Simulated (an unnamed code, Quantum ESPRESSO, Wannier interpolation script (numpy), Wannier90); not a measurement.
# Do two codes agree on the Hall response of AlRu?, part 2 of 2

The same cell of AlRu goes through two programs. Which numbers are robust?

unnamed code, and Quantum ESPRESSO with Wannier90; PBE, plane waves, spinors with spin–orbit coupling; Wannier interpolation.

So far. Step 4 (Sums over the zone): On the meshes from coarse to fine the spin Hall component z:xy at 300 K reads 86, 86 and 86 (hbar/e) S/cm. The last step changes it by under 1 %, so at the Fermi energy the sum has settled for this model. Step 5 (SCF on spinors, Quantum ESPRESSO): The run, held to time reversal, converged; its Fermi energy lies at 16.23 eV on this program's zero.

## 9. Berry-phase sums

Level of this step: Wannier interpolation of PBE plane-wave DFT on spinors with spin-orbit coupling, PseudoDojo norm-conserving fully relativistic potentials; rigid bands, intrinsic parts (Wannier interpolation script (numpy)).

The same sums are made on Wannier90's model.

A script takes Wannier90's subspace and gauge as they are, with no iterations of its own, and reads the exact spin matrices. Pairs of states closer than 0.02 eV are damped in the spin and orbital sums (the key broadening serves the optics alone). Meshes are rounded to multiples of the Wannier mesh, and the results are averaged over the point group, which imposes its zeros and equalities. The key l_leaves_out drops the listed p shells from the orbital operator. 

Input file berry.in:

```
seed = w
model = wannier90
reduce_mesh = true
fermi_energy = 16.22778
temperature = 300
threads = 2
electrons = 11
meshes = 35 35 35  70 70 70  105 105 105
outer_window = 6.33 52.15
frozen_window = 6.33 19.23
l_leaves_out = 4  # p shells of the metals
broadening = 0.05
```

Command:

```console
$ python berry.py berry.in
```

The log of the run:

```text
Wannier interpolation of Berry-phase quantities

 bands 54, functions 26, k-points 125 (5 5 5), neighbours 6
 states in the outer window: 48 to 52; frozen: 12 to 14
 subspace: Omega_I = 23.0568 A^2 [...]; least singular value of the projections 1.75e-01; [...]; share on the trial orbitals 0.9767
 total spread 29.8447 A^2
   n      centre (A)                     spread (A^2)
   1   -0.2655   -0.3734    0.3029     1.1988
   2    0.3148    0.3790    0.2407     1.1939
   3   -0.1146   -0.0735   -0.5298     1.2119
   4    0.0539    0.0340   -0.5424     1.2013
   5    0.5398   -0.0538    0.0709     1.2056
   6   -0.5249    0.0829    0.1285     1.1996
[...]
sums are averaged over 96 operations of the point group (48 with time reversal)
 Fermi level of the model for 11 electrons at 300 K: 16.2086 eV (-19 meV from the typed one)
 model ready after 7 s

 anomalous Hall conductivity at the Fermi level (S/cm)
   mesh            T = 0: yz          zx          xy    |  T: yz          zx          xy       seconds   points summed
   35   35   35          0.0         0.0         0.0  |         0.0         0.0         0.0      29.2     42875
   70   70   70          0.0         0.0         0.0  |         0.0         0.0         0.0      10.2     15000
  105  105  105          0.0         0.0         0.0  |         0.0         0.0         0.0      24.7     35750
 mesh 35 35 35: spin Hall z:xy x:yz y:zx     109.3     109.3     109.3; orbital     995.2     995.2     995.2; Nernst   0.000   0.000   0.000
 mesh 70 70 70: spin Hall z:xy x:yz y:zx     112.9     112.9     112.9; orbital     984.0     984.0     984.0; Nernst   0.000   0.000   0.000
 mesh 105 105 105: spin Hall z:xy x:yz y:zx     113.0     113.0     113.0; orbital     984.2     984.2     984.2; Nernst   0.000   0.000   0.000
 largest part removed by the averaging on the shifted mesh 35 35 35 (noise of model and mesh): ahc 1, shc 9, ohc 44

 at the Fermi level, T = 300 K: states below 11.000, density of states 1.619 /eV a cell
[...]
plasma energies xx yy zz (eV):    7.659    7.659    7.659
[...]
spin Hall conductivity ((hbar/e) S/cm); rows current, columns field
   x         0.0        0.0        0.0
             0.0        0.0      113.0
             0.0     -113.0        0.0
   y         0.0        0.0     -113.0
             0.0        0.0        0.0
           113.0        0.0        0.0
   z         0.0      113.0        0.0
          -113.0        0.0        0.0
             0.0        0.0        0.0
 orbital (atom-centred) Hall conductivity ((hbar/e) S/cm); rows current, columns field
   x         0.0        0.0        0.0
             0.0        0.0      984.2
             0.0     -984.2        0.0
   y         0.0        0.0     -984.2
             0.0        0.0        0.0
           984.2        0.0        0.0
   z         0.0      984.2        0.0
          -984.2        0.0        0.0
             0.0        0.0        0.0
[...]
done after 71 s
```

The job ended after 72 s (2 threads of Arm Neoverse V2, shared host; peak memory 0.4 GiB; 2.3 min of CPU time).

The model follows the run's bands within 1.5 eV of the Fermi energy to 9.3 meV r.m.s. and 44 meV at worst, inside the 50 and 400 meV that were set as limits.

On the meshes from coarse to fine the spin Hall component z:xy at 300 K reads 109, 113 and 113 (hbar/e) S/cm. The last step changes it by under 1 %, so at the Fermi energy the sum has settled for this model.

## 10. The two chains compared

Potentials: norm-conserving in the unnamed code, norm-conserving in Quantum ESPRESSO (the same PseudoDojo files). Cutoffs 910 and 966 eV, self-consistent meshes 7×7×7 and 7×7×7, smearing 0.05 and 0.05 eV.

| quantity | unnamed code | Quantum ESPRESSO |
| --- | --- | --- |
| spin Hall conductivity ((hbar/e) S/cm) | 86 | 113 |
| miss along the path near the Fermi energy, r.m.s. (eV) | 0.01462 | 0.0093 |

The runs together, line z:xy. Table of spin Hall conductivity, z:xy by shift of the Fermi energy, zero at the neutral filling; values in (hbar/e) S/cm:

| shift of the Fermi energy (eV) | unnamed code | Quantum ESPRESSO |
| --- | --- | --- |
| -1.50 | -852 | -872 |
| -1.40 | -969 | -1005 |
| -1.30 | -979 | -1055 |
| -1.20 | -749 | -862 |
| -1.10 | -541 | -611 |
| -1.00 | -345 | -370 |
| -0.90 | -237 | -228 |
| -0.80 | -190 | -172 |
| -0.65 | -178 | -160 |
| -0.55 | -109 | -53.9 |
| -0.45 | 41.7 | 98.7 |
| -0.35 | 107 | 144 |
| -0.25 | 114 | 150 |
| -0.15 | 106 | 140 |
| -0.05 | 92.2 | 122 |
| 0.00 | 85.7 | 113 |
| 0.05 | 83.3 | 107 |
| 0.15 | 68.1 | 87.8 |
| 0.25 | 33.3 | 49 |
| 0.35 | 17.4 | 28.5 |
| 0.45 | 9.4 | 17.5 |
| 0.55 | 3 | 9 |
| 0.65 | -2.3 | 1.7 |
| 0.80 | -8 | -5.4 |
| 0.90 | -9.7 | -8 |
| 1.00 | -9.8 | -9.2 |
| 1.10 | -8.2 | -8.2 |
| 1.20 | -3.4 | -3.9 |
| 1.30 | 4.7 | 5.5 |
| 1.40 | 19.4 | 21.7 |
| 1.50 | 49.2 | 54.5 |

## 11. Size in conductance quanta

The volume an atom is 13.39 Å³, and its cube root, d = 2.37 Å, serves as a length scale. One conductance quantum over that length gives (e²/h)/d = 3.874×10⁻⁵ S / 2.37×10⁻⁸ cm = 1635 S/cm. The computed 113 (ħ/e) × S/cm is 0.07 of that. For a sample with a resistivity of 50 μΩ cm (σ = 2×10⁴ S/cm, a value assumed for the example) the spin Hall angle, θ = (2e/ħ) σ_s/σ, would be 2 × 113/20000 = 1.1 %; authors who leave out the factor 2 quote half of that.

## 12. What came out

```
spin Hall conductivity, unnamed          : 86 (hbar/e) S/cm
spin Hall conductivity, Quantum ESPRESSO : 113 (hbar/e) S/cm
```

In words: The spin Hall conductivities, 86 and 113, differ by 24 % of the larger, more than the last mesh step of either sum. The cause can lie in the models or in the self-consistent states themselves; these runs don't tell which. Over the scan the two curves (z:xy) lie furthest apart at a shift of -1.25 eV (-870 against -985), which is 11 % of the larger curve's peak. Both models are summed by one script on like meshes, so this tests the states and the Wannier functions, not the sum. The spin operators differ too: projected for the unnamed code, exact for Quantum ESPRESSO. postw90, at 0 K, on coarse meshes and at the typed Fermi energy, gives a spin Hall component z:xy of 134 on 20×20×20; sums at 0 K on such meshes scatter, so these are rough checks. The orbital Hall values in the logs, 826 and 984, use the same shells but different trial orbitals. Only the intrinsic part is computed; wherever there are carriers, scattering adds side-jump and skew parts of either sign.

[Logs and program files are shortened in this print: banners, set-up blocks, solver, clock and traceback lines can be left out without a mark of their own.]

[Logs are printed without paths, hosts, clocks, repeated set-up lines and the standing remarks that a program may print on its own settings, such as how far it seeks lower states.]

[Hosts, paths, dates, database ids (printed as entryN), source tags and the programs' standing remarks are cut or masked in the printed files.]

[Where a cell is said to come from a database of computed structures, the database is the Materials Project.]

[Lattice constants of own cells that a recipe calls measured were typed without a cited source.]

[This study's Quantum ESPRESSO runs used version 7.5.]
